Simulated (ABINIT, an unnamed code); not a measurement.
BaO (Fm-3m), treated twice.

The database entry behind the starting cell differs from later determinations by our own check (about 0.7 % short), so it need not match the best structure at ambient conditions.

```
Ba O
1.0
     0.00000    2.75000    2.75000
     2.75000    0.00000    2.75000
     2.75000    2.75000    0.00000
Ba O
1 1
Direct
  0.00000 0.00000 0.00000
  0.50000 0.50000 0.50000
```

The cell and positions come from the Crystallography Open Database and are kept as given unless a step says otherwise. Spin-orbit coupling is left out unless a run names it.

The first (ABINIT, G0W0 on LDA, norm-conserving files, 4×4×4 mesh, 46 bands, screening to 114.3 eV, Godby-Needs plasmon pole) moved the gap on the mesh from 1.80 eV to 3.09 eV.

Question: What gap does the second give (ABINIT, G0W0 on LDA, norm-conserving files, 4×4×4 mesh, 46 bands, screening to 114.3 eV, contour deformation)?

3.11 eV, that is +0.01 eV from the first. These two treatments agree here; that need not hold for other pole counts or grids.

In the G0W0 run levels were corrected at 2 k points alone, so a gap called «on the mesh» is the least over those, and an edge elsewhere would be missed.

The 4×4×4 mesh is coarse for this cell, which bears on the long-range parts of exchange and screening.

Measured cost of this study's runs, whether or not they are used above (ABINIT, LDA, BaO, 2 atoms, cutoff 36 Ha), all on 1 thread of Arm Neoverse V1, shared host:

| run | k-mesh | bands | screening cutoff | frequencies | wall time |
| --- | --- | --- | --- | --- | --- |
| SCF | 6×6×6 | – | – | – | 19 s |
| states at fixed density | 4×4×4 | 112 | – | – | 55 s |
| screening | 4×4×4 | 46 | 4.2 Ha | plasmon pole | 18 s |
| G0W0 self-energy | 4×4×4 | 46 | 4.2 Ha | plasmon pole | 7.3 s |
| screening | 4×4×4 | 46 | 4.2 Ha | – | 24 s |
| G0W0 self-energy | 4×4×4 | 46 | 4.2 Ha | contour deformation | 5.6 s |

Each time is that of one step. Some steps read the files of earlier runs, which need not all be listed here.

[Paths, hosts, dates, memory and timing lines, banners, echoed tables and standing remarks are left out of the program output.]

[Logs are printed without paths, hosts, clocks, repeated set-up lines and the standing remarks that a program may print on its own settings, such as how far it seeks lower states.]

[Runs of the session that timed out or met a known fault of the program may be left out.]

[Hosts, paths, dates, database ids (printed as entryN), source tags and the programs' standing remarks are cut or masked in the printed files.]

[G0W0 gaps are taken among the corrected bands and points alone; a level outside them can change the order at an edge.]

[Where the unnamed code stands beside ABINIT at settings called matched, ABINIT's density can come from a denser mesh and the files from another edition; pairs whose starting gaps differed by over 0.03 eV were left out, so agreement reads better than it is.]
